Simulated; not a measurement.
# Cu_i (void) (+1) in a 54-atom cell of MgO (Fm-3m)

Wanted: the geometry of Cu_i (void) at charge +1 in MgO (Fm-3m), and the states that it brings. We take a cell of 54 host atoms with 1 Cu put in.

Main program and level: unnamed code; plane-wave PAW DFT, r2SCAN; relaxation and single points of a defect supercell at fixed charge in a uniform background.

### Step 1. The structure

The cell holds 55 atoms: 27 Mg, 27 O and 1 Cu. Its edges and angles: a = 8.925 Å, b = 8.925 Å, c = 8.925 Å, α = 60.0°, β = 60.0°, γ = 60.0°. It derives from MgO (space group Fm-3m). Nearest the centre at fractional (0.250, 0.250, 0.917): Cu55 at 0.00 Å, Mg25 at 1.82 Å, O2 at 1.82 Å, Mg19 at 1.82 Å, O24 at 1.82 Å, O12 at 1.82 Å, Mg7 at 1.82 Å, Mg29 at 1.82 Å. The cell carries charge +1.

As a file:

```xyz
55
Lattice="0.0000 6.3112 6.3112 6.3112 0.0000 6.3112 6.3112 6.3112 0.0000" Properties=species:S:1:pos:R:3 pbc="T T T"
Mg    0.0000    0.0000    0.0000
O     2.1037    2.1037    2.1037
Mg    2.1037    2.1037    0.0000
O     4.2075    4.2075    2.1037
Mg    4.2075    4.2075    0.0000
O     6.3112    6.3112    2.1037
Mg    2.1037    0.0000    2.1037
O     4.2075    2.1037    4.2075
Mg    4.2075    2.1037    2.1037
O     6.3112    4.2075    4.2075
Mg    6.3112    4.2075    2.1037
O     8.4150    6.3112    4.2075
Mg    4.2075    0.0000    4.2075
O     6.3112    2.1037    6.3112
Mg    6.3112    2.1037    4.2075
O     8.4150    4.2075    6.3112
Mg    8.4150    4.2075    4.2075
O    10.5187    6.3112    6.3112
Mg    0.0000    2.1037    2.1037
O     2.1037    4.2075    4.2075
Mg    2.1037    4.2075    2.1037
O     4.2075    6.3112    4.2075
Mg    4.2075    6.3112    2.1037
O     6.3112    8.4150    4.2075
Mg    2.1037    2.1037    4.2075
O     4.2075    4.2075    6.3112
Mg    4.2075    4.2075    4.2075
O     6.3112    6.3112    6.3112
Mg    6.3112    6.3112    4.2075
O     8.4150    8.4150    6.3112
Mg    4.2075    2.1037    6.3112
O     6.3112    4.2075    8.4150
Mg    6.3112    4.2075    6.3112
O     8.4150    6.3112    8.4150
Mg    8.4150    6.3112    6.3112
O    10.5187    8.4150    8.4150
Mg    0.0000    4.2075    4.2075
O     2.1037    6.3112    6.3112
Mg    2.1037    6.3112    4.2075
O     4.2075    8.4150    6.3112
Mg    4.2075    8.4150    4.2075
O     6.3112   10.5187    6.3112
Mg    2.1037    4.2075    6.3112
O     4.2075    6.3112    8.4150
Mg    4.2075    6.3112    6.3112
O     6.3112    8.4150    8.4150
Mg    6.3112    8.4150    6.3112
O     8.4150   10.5187    8.4150
Mg    4.2075    4.2075    8.4150
O     6.3112    6.3112   10.5187
Mg    6.3112    6.3112    8.4150
O     8.4150    8.4150   10.5187
Mg    8.4150    8.4150    8.4150
O    10.5187   10.5187   10.5187
Cu    7.3631    7.3631    3.1556
```

The host's dielectric constants go in as inputs: 3.24 for the electrons alone, 10.37 with the ions, from a response run on this crystal (DFPT, PBEsol) at that run's own cell.

The cell's shortest repeat is 8.9 Å.

### Step 2. Geometry, r2SCAN

Each atom starts 0.05 Å or so off its site in a random direction: a symmetric start keeps its symmetry, and would miss off-centre moves and Jahn–Teller distortions. Forces are taken at one point at (¼, ¼, ¼). The cell holds 1 electron fewer than the neutral one, with a uniform background that keeps it neutral on the whole.

Contents of qp1.relax/input.yaml:

```yaml
crystal:
  lattice:
    - [0.0, 2.10374764, 2.10374764]
    - [2.10374764, 0.0, 2.10374764]
    - [2.10374764, 2.10374764, 0.0]
  atoms:
    - { symbol: Mg, position: [0.0, 0.0, 0.0] }
    - { symbol: O, position: [0.5, 0.5, 0.5] }
  supercell: [3, 3, 3]
  defects: [{ interstitial: { symbol: Cu, position: [0.25, 0.25, 0.916667] } }]
total_charge: 1
basis:
  ecutwfc: 500
  xc_grid: 2
hamiltonian:
  xc: r2scan
  pseudopotentials: { kind: paw, paw: { folder: soft_1 } }
kpoints:
  mp_grid: { grid: [1, 1, 1], shift: [0.25, 0.25, 0.25] }
scf:
  occupations: { method: fixed }
  max_iter: 80
output:
  forces: true
  charged_corrections: { epsilon: 3.24, static_epsilon: 10.37 }
relax:
  f_tol: 0.02
  max_steps: 80
  random_displacement: { amplitude: 0.05, seed: 2641 }
checkpoint:
  write: "../qp1.relax.run"
  compress: false
  write_wavefunctions: true
  write_every: 100000
```

Command:

```sh
$ dft run input.yaml --threads 4 --pin off --max-ram 7536MiB --backend cpu --events-out ev --progress --plain --runs-dir out
```

Numbers of over 12 decimals in the logs are rounded to 6 here.

Output:

```text
[... repeated set-up lines and file paths are left out, and long positions are rounded to six places ...]
Engine: dft, x86_64-unknown-linux-gnu
Pseudopotentials: kind: paw
Pseudopotential: Mg, paw, valence charge 10, recommended cutoff 500 eV (meta_gga), soft_1/Mg.paw
Pseudopotential: O, paw, valence charge 6, recommended cutoff 500 eV (meta_gga), soft_1/O.paw
Pseudopotential: Cu, paw, valence charge 19, recommended cutoff 500 eV (meta_gga), soft_1/Cu.paw
Functional definition: r2SCAN
  parameter k0 = 0.174
  parameter k1 = 0.065
  parameter a1 = 4.9479
  exchange = r2scan_x(k0 = k0, k1 = k1, a1 = a1)
  correlation = r2scan_c
Crystal: 55 atoms, lattice volume = 502.776 Å³
Basis set: ecut = 500 eV, 12675 PW (Γ), exchange–correlation on 144×144×144 points (8 copies of the dense FFT grid, shifted against one another)
Bands: 280, of which v1, the nominal top of the filled ones, is band 225 counted from 1 (224 counted from 0)
Symmetry: 1 space group operations
k-points: 1
Non-local potential: Mg, projectors of the file, l = 0: 3, l = 1: 2, l = 2: 1
Non-local potential: O, projectors of the file, l = 0: 2, l = 1: 2, l = 2: 1
Non-local potential: Cu, projectors of the file, l = 0: 3, l = 1: 2, l = 2: 3, l = 3: 1
PAW form: soft (Blöchl's): semilocal exchange-correlation on the pseudo side does not see the compensation charge
PAW frozen core: Mg, regenerated for the run's functional (the file was generated under x = pbe(κ = 0.804, μ = 0.219515), c = pbe(β = 0.066725))
PAW frozen core: O, regenerated for the run's functional (the file was generated under x = pbe(κ = 0.804, μ = 0.219515), c = pbe(β = 0.066725))
PAW frozen core: Cu, regenerated for the run's functional (the file was generated under x = pbe(κ = 0.804, μ = 0.219515), c = pbe(β = 0.066725))
PAW one-centre angular grid: Mg, 302 points (default); XC on 224 Gauss nodes
PAW one-centre angular grid: O, 302 points (default); XC on 160 Gauss nodes
PAW one-centre angular grid: Cu, 590 points (default); XC on 160 Gauss nodes
Initial density: superposition of atomic densities (chi_scale 0.1, normalization cell, long waves kept (reshape's long-wave potential 0.26 eV rms))
Initial wavefunctions: pseudopotential atomic-orbital guess
Functional: x = r2scan, c = r2scan; τ floored in thin density (d = 2e-4 eV/Å³)
SCF iter   1: F=—  HF=-74072.597345 eV  |F-HF|=—  |Δ(HF+E_count)|=         —  Δρ=9.42e-2  dr2=2.65e1  dr2_τ=1.92e0  ethr=3.10e-3  ⟨swp⟩=5.0  Hψ=837  notcnv=0  defer=53
preconditioner: auto → Resta (q_TF=auto, 2.678 Å⁻¹)  ε∞=3.1  [insulator: Δε(μ)=4.712 eV  Ē_g=17.093 eV  n_scr=168 (ndim 8)  ℏωp=24.9 eV  f_vac=0.000  ε∞_Penn≈3.1]
SCF iter   2: F=—  HF=-74077.541291 eV  |F-HF|=—  |Δ(HF+E_count)|=    4.94e0  Δρ=4.30e-2  dr2=6.01e0  dr2_τ=3.39e-1  ethr=3.10e-3  ⟨swp⟩=3.0  Hψ=535  notcnv=0  defer=50
SCF iter   3: F=—  HF=-74080.971789 eV  |F-HF|=—  |Δ(HF+E_count)|=    3.43e0  Δρ=2.54e-2  dr2=2.11e0  dr2_τ=1.69e-1  ethr=1.33e-3  ⟨swp⟩=3.0  Hψ=535  notcnv=0  defer=50
SCF iter   4: F=—  HF=-74081.038182 eV  |F-HF|=—  |Δ(HF+E_count)|=   6.64e-2  Δρ=8.57e-3  dr2=1.90e-1  dr2_τ=1.32e-2  ethr=4.68e-4  ⟨swp⟩=3.0  Hψ=468  notcnv=0  defer=53
SCF iter   5: F=—  HF=-74081.188576 eV  |F-HF|=—  |Δ(HF+E_count)|=   1.50e-1  Δρ=2.04e-3  dr2=1.74e-2  dr2_τ=2.06e-3  ethr=4.21e-5  ⟨swp⟩=2.0  Hψ=527  notcnv=0  defer=53
SCF iter   6: F=—  HF=-74081.184296 eV  |F-HF|=—  |Δ(HF+E_count)|=   4.28e-3  Δρ=1.58e-3  dr2=7.54e-3  dr2_τ=1.17e-3  ethr=3.88e-6  ⟨swp⟩=2.0  Hψ=461  notcnv=0  defer=53
SCF iter   7: F=—  HF=-74081.183575 eV  |F-HF|=—  |Δ(HF+E_count)|=   7.21e-4  Δρ=2.21e-4  dr2=9.45e-5  dr2_τ=1.74e-5  ethr=1.68e-6  ⟨swp⟩=2.0  Hψ=349  notcnv=0  defer=53
SCF iter   8: F=—  HF=-74081.183932 eV  |F-HF|=—  |Δ(HF+E_count)|=   3.58e-4  Δρ=1.02e-4  dr2=3.15e-5  dr2_τ=3.12e-6  ethr=2.10e-8  ⟨swp⟩=3.0  Hψ=540  notcnv=0  defer=53
SCF iter   9: F=—  HF=-74081.183938 eV  |F-HF|=—  |Δ(HF+E_count)|=   5.52e-6  Δρ=4.34e-5  dr2=5.76e-6  dr2_τ=9.66e-7  ethr=2.22e-9  ⟨swp⟩=2.0  Hψ=856  notcnv=0
SCF iter  10: F=-74081.183939 eV  HF=-74081.183939 eV  |F-HF|=4.47e-7  |Δ(HF+E_count)|=   9.75e-7  Δρ=1.18e-5  dr2=2.87e-7  dr2_τ=4.06e-8  ethr=1.28e-9  ⟨swp⟩=3.0  Hψ=734  notcnv=0
SCF 1 converged in 10 iterations: F = -74081.183939 eV  dr2 = 2.87e-7
  greatest PAW one-centre occupation: 1.002 electrons in one spin orbital (limit 2), on the Cu atom at site 54 (counted from 0), in its partial waves of l = 0
relax step   1: F+E_penalty+E_count = -74081.18393914 eV  Δ(F+E_penalty+E_count) = +0.000e0 eV  max|allowed force component| = 7.398e0 eV/Å  Δτ_max = 0.0000 Å  (10 SCF iters, dr2 threshold 1.00e-5 eV, accepted)
[... the SCF cycles and remarks between the steps are left out from here to the last step ...]
relax step   2: F+E_penalty+E_count = -74086.01366778 eV  Δ(F+E_penalty+E_count) = -4.830e0 eV  max|allowed force component| = 3.635e0 eV/Å  Δτ_max = 0.1506 Å  (7 SCF iters, dr2 threshold 1.00e-4 eV, accepted)
relax step   3: F+E_penalty+E_count = -74088.44378922 eV  Δ(F+E_penalty+E_count) = -2.430e0 eV  max|allowed force component| = 3.089e-1 eV/Å  Δτ_max = 0.2000 Å  (7 SCF iters, dr2 threshold 1.00e-4 eV, accepted)
relax step   4: F+E_penalty+E_count = -74088.44701533 eV  Δ(F+E_penalty+E_count) = -3.226e-3 eV  max|allowed force component| = 3.135e-1 eV/Å  Δτ_max = 0.0331 Å  (6 SCF iters, dr2 threshold 5.96e-6 eV, accepted)
relax step   5: F+E_penalty+E_count = -74088.46796247 eV  Δ(F+E_penalty+E_count) = -2.095e-2 eV  max|allowed force component| = 7.167e-2 eV/Å  Δτ_max = 0.0241 Å  (6 SCF iters, dr2 threshold 6.14e-6 eV, accepted)
relax step   6: F+E_penalty+E_count = -74088.46916787 eV  Δ(F+E_penalty+E_count) = -1.205e-3 eV  max|allowed force component| = 4.085e-2 eV/Å  Δτ_max = 0.0043 Å  (7 SCF iters, accepted)
relax step   7: F+E_penalty+E_count = -74088.46974305 eV  Δ(F+E_penalty+E_count) = -5.752e-4 eV  max|allowed force component| = 3.983e-2 eV/Å  Δτ_max = 0.0259 Å  (7 SCF iters, accepted)
relax step   8: F+E_penalty+E_count = -74088.47026542 eV  Δ(F+E_penalty+E_count) = -5.224e-4 eV  max|allowed force component| = 3.575e-2 eV/Å  Δτ_max = 0.0182 Å  (7 SCF iters, dr2 threshold 5.15e-7 eV, accepted)
relax step   9: F+E_penalty+E_count = -74088.45435991 eV  Δ(F+E_penalty+E_count) = +1.591e-2 eV  max|allowed force component| = 2.482e-1 eV/Å  Δτ_max = 0.0199 Å  (7 SCF iters, dr2 threshold 1.03e-6 eV, rejected (line search))
SCF iter   1: F=—  HF=-74088.463041 eV  |F-HF|=—  |Δ(HF+E_count)|=         —  Δρ=1.63e-3  dr2=6.61e-3  dr2_τ=1.79e-2  ethr=1.52e-5  ⟨swp⟩=5.0  Hψ=614  notcnv=0  defer=53
SCF iter   2: F=—  HF=-74088.468990 eV  |F-HF|=—  |Δ(HF+E_count)|=   5.95e-3  Δρ=8.96e-4  dr2=1.83e-3  dr2_τ=1.57e-4  ethr=1.47e-6  ⟨swp⟩=2.0  Hψ=527  notcnv=0  defer=53
SCF iter   3: F=—  HF=-74088.470056 eV  |F-HF|=—  |Δ(HF+E_count)|=   1.07e-3  Δρ=2.45e-4  dr2=1.85e-4  dr2_τ=1.63e-5  ethr=4.08e-7  ⟨swp⟩=2.0  Hψ=461  notcnv=0  defer=53
SCF iter   4: F=—  HF=-74088.470048 eV  |F-HF|=—  |Δ(HF+E_count)|=   7.34e-6  Δρ=1.72e-4  dr2=8.10e-5  dr2_τ=2.76e-6  ethr=4.12e-8  ⟨swp⟩=3.0  Hψ=464  notcnv=0  defer=49
SCF iter   5: F=—  HF=-74088.470624 eV  |F-HF|=—  |Δ(HF+E_count)|=   5.75e-4  Δρ=4.60e-5  dr2=5.48e-6  dr2_τ=3.11e-7  ethr=1.80e-8  ⟨swp⟩=3.0  Hψ=464  notcnv=0  defer=46
SCF iter   6: F=—  HF=-74088.470627 eV  |F-HF|=—  |Δ(HF+E_count)|=   2.99e-6  Δρ=2.12e-5  dr2=1.31e-6  dr2_τ=1.33e-7  ethr=1.22e-9  ⟨swp⟩=2.0  Hψ=459  notcnv=0  defer=46
SCF iter   7: F=-74088.470627 eV  HF=-74088.470627 eV  |F-HF|=1.54e-8  |Δ(HF+E_count)|=   1.95e-7  Δρ=3.07e-6  dr2=3.49e-8  dr2_τ=5.79e-9  ethr=2.22e-11  ⟨swp⟩=3.0  Hψ=971  notcnv=0
SCF 10 converged in 7 iterations: F = -74088.470627 eV  dr2 = 3.49e-8
relax step  10: F+E_penalty+E_count = -74088.47062681 eV  Δ(F+E_penalty+E_count) = -3.614e-4 eV  max|allowed force component| = 1.020e-2 eV/Å  Δτ_max = 0.0096 Å  (7 SCF iters, accepted)
NSCF: frozen V_eff on 1 k-points
the band table was solved once a step of the walk had ended and its energy, with any forces and stress, was formed, with the checks that follow a solve (1119 applications of the Hamiltonian). They found nothing against the state; [...]
iter 1 solved again at ethr=7.73e-12 eV; its pass at ethr=3.10e-3 eV (dr2=3.48e-8 eV) is discarded
SCF iter   1: F=—  HF=-74088.470627 eV  |F-HF|=—  |Δ(HF+E_count)|=         —  Δρ=3.07e-6  dr2=3.49e-8  dr2_τ=5.80e-9  ethr=7.73e-12  ⟨swp⟩=1.0  Hψ=777  notcnv=0
SCF iter   2: F=-74088.470627 eV  HF=-74088.470627 eV  |F-HF|=7.57e-9  |Δ(HF+E_count)|=   1.63e-8  Δρ=1.64e-6  dr2=1.09e-8  dr2_τ=8.61e-10  ethr=7.73e-12  ⟨swp⟩=3.0  Hψ=729  notcnv=0
SCF 11 converged in 2 iterations: F = -74088.470627 eV  dr2 = 1.09e-8
NSCF: frozen V_eff on 1 k-points
the band table was solved once a step of the walk had ended and its energy, with any forces and stress, was formed, with the checks that follow a solve (808 applications of the Hamiltonian). They found nothing against the state; [...]
SCF converged after 2 iterations
Free energy (F): -74088.470627 eV
Harris-Foulkes:  -74088.470627 eV  (|F-HF|=7.57e-9)
Internal energy: -74088.470627 eV  (E = F + TS)
E sigma→0 (E₀):  -74088.470627 eV
Fermi energy:    9.418113 eV
--- Per-component energies (eV) ---
  E_band       = -8751.421281
  E_kinetic    = 6873.165633
  E_local      = -51596.476321  (includes V_loc(G=0)·N_el)
  E_nonlocal   = 7578.084440
  E_hartree    = 17828.267992
  E_xc         = -2723.835033
  E_vxc        = -3924.331535  (∫ρ·V_xc dr)
  E_paw        = -14511.229411  (= ΣΔE_a)
  E_vpaw       = -3588.586193  (= ΣTr[D̂ρ^β])
  E_aug_tail   = 0.008010  (compensation charges beyond the density's cutoff)
  E_vtau       = 250.181270  (kinetic-family band-sum trace: ∫τ·v_τ [+ j·A + Jᵃ·Aᵃ] dr)
  E_ewald      = -37534.584802
  E_core_change = -1.871135  (= ΣΔE_core)
  E_smearing   = -0.000000  (= −TS)
  E_closure    = 0.000000  (closes the sum)
  E_deformation_potential = 18.861434  (in the stress; not in F)
  Σ components = -74088.470627   (vs F -74088.470627, Δ=0.00e0)
--- Forces (eV/Å), atoms counted from 1 ---
  atom   1  Mg    -0.00259691    -0.00451694     0.00077096
  atom   2  O      0.00335353    -0.00107047    -0.00258357
  [... 3 atoms left out ...]
  atom   6  O     -0.00097473     0.00078747    -0.00084199
  atom   7  Mg     0.00392168    -0.00166465    -0.00474022
  atom   8  O     -0.00943739     0.00608529     0.00688658
  [... 3 atoms left out ...]
  atom  12  O      0.00413134    -0.00879005     0.00439459
  [... 6 atoms left out ...]
  atom  19  Mg    -0.00105769     0.00069408     0.00040349
  [... 4 atoms left out ...]
  atom  24  O     -0.00478475     0.00248883     0.00269300
  atom  25  Mg    -0.00389701     0.00226620    -0.00511319
  [... 3 atoms left out ...]
  atom  29  Mg    -0.00277600    -0.00246832     0.00266038
  [... 25 atoms left out ...]
  atom  55  Cu    -0.00076251    -0.00705049    -0.00334615
  max |Σ_I F_I| component: 1.51e-2 eV/Å
--- Charged-cell corrections in eV (Makov–Payne, q = +1.000 e, ε = 10.370) ---
  F (periodic)     = -74088.470627  (uncorrected; the corrections below are reported, never added to it)
  E_corr1          = +0.252188  (monopole, q²α_M/2εL)
  F Makov-Payne    = -74088.218439  (F + E_corr1; no measured alignment; for a localised charge, not one spread in a band: unchecked)
  no potential alignment in this run, which stands beside a crystal: run the host's input off dft write-host-input, and read the two finished runs by dft place-levels (neither reads a slab, a wire or a sheet, whose cell leaves a vacuum)
--- Band table (eV) ---
  k-point 0: bands = ["-105.1958", "-67.0846", "-67.0840", "-67.0837", [... 272 left out ...] "21.6728", "21.7573", "21.7597", "21.8802"]
--- Relaxed structure (10 steps of the walk, 9 accepted, 0 SCFs on fresh bases) ---
  F+E_penalty+E_count = -74088.47062681 eV   max|allowed force component| = 1.020e-2 eV/Å
  atoms:
    - { symbol: Mg, position: [-0.000788, -0.001434, 5.134847483405022e-5] }
    - { symbol: O, position: [0.162770, 0.162172, 0.182589] }
    [... 3 atoms left out ...]
    - { symbol: O, position: [0.160508, 0.160196, 0.827120] }
    - { symbol: Mg, position: [-0.046028, 0.349247, 0.016208] }
    - { symbol: O, position: [0.166586, 0.502032, 0.169191] }
    [... 3 atoms left out ...]
    - { symbol: O, position: [0.163015, 0.514802, 0.829516] }
    [... 6 atoms left out ...]
    - { symbol: Mg, position: [0.350106, -0.047749, 0.016741] }
    [... 4 atoms left out ...]
    - { symbol: O, position: [0.516261, 0.162214, 0.829205] }
    - { symbol: Mg, position: [0.347966, 0.347588, 0.014453] }
    [... 3 atoms left out ...]
    - { symbol: Mg, position: [0.349805, 0.349373, 0.620202] }
    [... 25 atoms left out ...]
    - { symbol: Cu, position: [0.249300, 0.247051, 0.915408] }
```

Wall time 1.9 min (4 threads of Intel Xeon 6975P-C (Granite Rapids), shared host); peak memory 1.6 GiB; 6.8 min of CPU time.

The steps of the relaxation:

| step | energy less that of the first step (eV) | largest force component (eV/Å) |
| --- | --- | --- |
| 1 | 0.0000 | 7.3983 |
| 2 | -4.8297 | 3.6352 |
| 3 | -7.2599 | 0.3089 |
| 4 | -7.2631 | 0.3135 |
| 5 | -7.2840 | 0.0717 |
| 6 | -7.2852 | 0.0408 |
| 7 | -7.2858 | 0.0398 |
| 8 | -7.2863 | 0.0357 |
| 9 | -7.2704 | 0.2482 |
| 10 | -7.2867 | 0.0102 |

Relaxation step 9 was tried and not accepted.

The atoms that moved most (Å, from the sites as typed, ahead of the random displacement, the mean shift of all atoms taken out):

| atom | dx | dy | dz | length |
| --- | --- | --- | --- | --- |
| Mg19 | -0.197 | 0.205 | -0.198 | 0.347 |
| Mg29 | -0.194 | -0.195 | 0.202 | 0.342 |
| Mg7 | 0.201 | -0.194 | -0.193 | 0.340 |
| Mg25 | 0.180 | 0.177 | 0.180 | 0.310 |
| O6 | -0.082 | -0.084 | -0.082 | 0.143 |
| O24 | -0.056 | 0.071 | 0.072 | 0.115 |
| O2 | 0.071 | 0.070 | -0.056 | 0.114 |
| O12 | 0.068 | -0.053 | 0.068 | 0.110 |

The largest force component ends at 0.0102 eV/Å, within the tolerance of 0.02 eV/Å. The energy fell by 7.29 eV, counted from the randomly displaced start.

Neighbours of Cu55 at the end:

| atom | distance (Å) |
| --- | --- |
| O6 | 1.923 |
| O24 | 1.946 |
| O2 | 1.948 |
| O12 | 1.952 |
| Mg19 | 2.149 |
| Mg29 | 2.152 |
| Mg7 | 2.153 |
| Mg25 | 2.174 |

(Part 1 of 2 ends here.)

[Logs are printed without paths, hosts, clocks, repeated set-up lines and the standing remarks that a program may print on its own settings, such as how far it seeks lower states.]

[Hosts, paths, dates, database ids (printed as entryN), source tags and the programs' standing remarks are cut or masked in the printed files.]

[A defect's name tells the site on which it was built; relaxed atoms can leave that site.]

[For some hosts the program warned that the k-mesh of the response run may be too coarse for force constants and the static dielectric constant; such warnings are not shown here.]
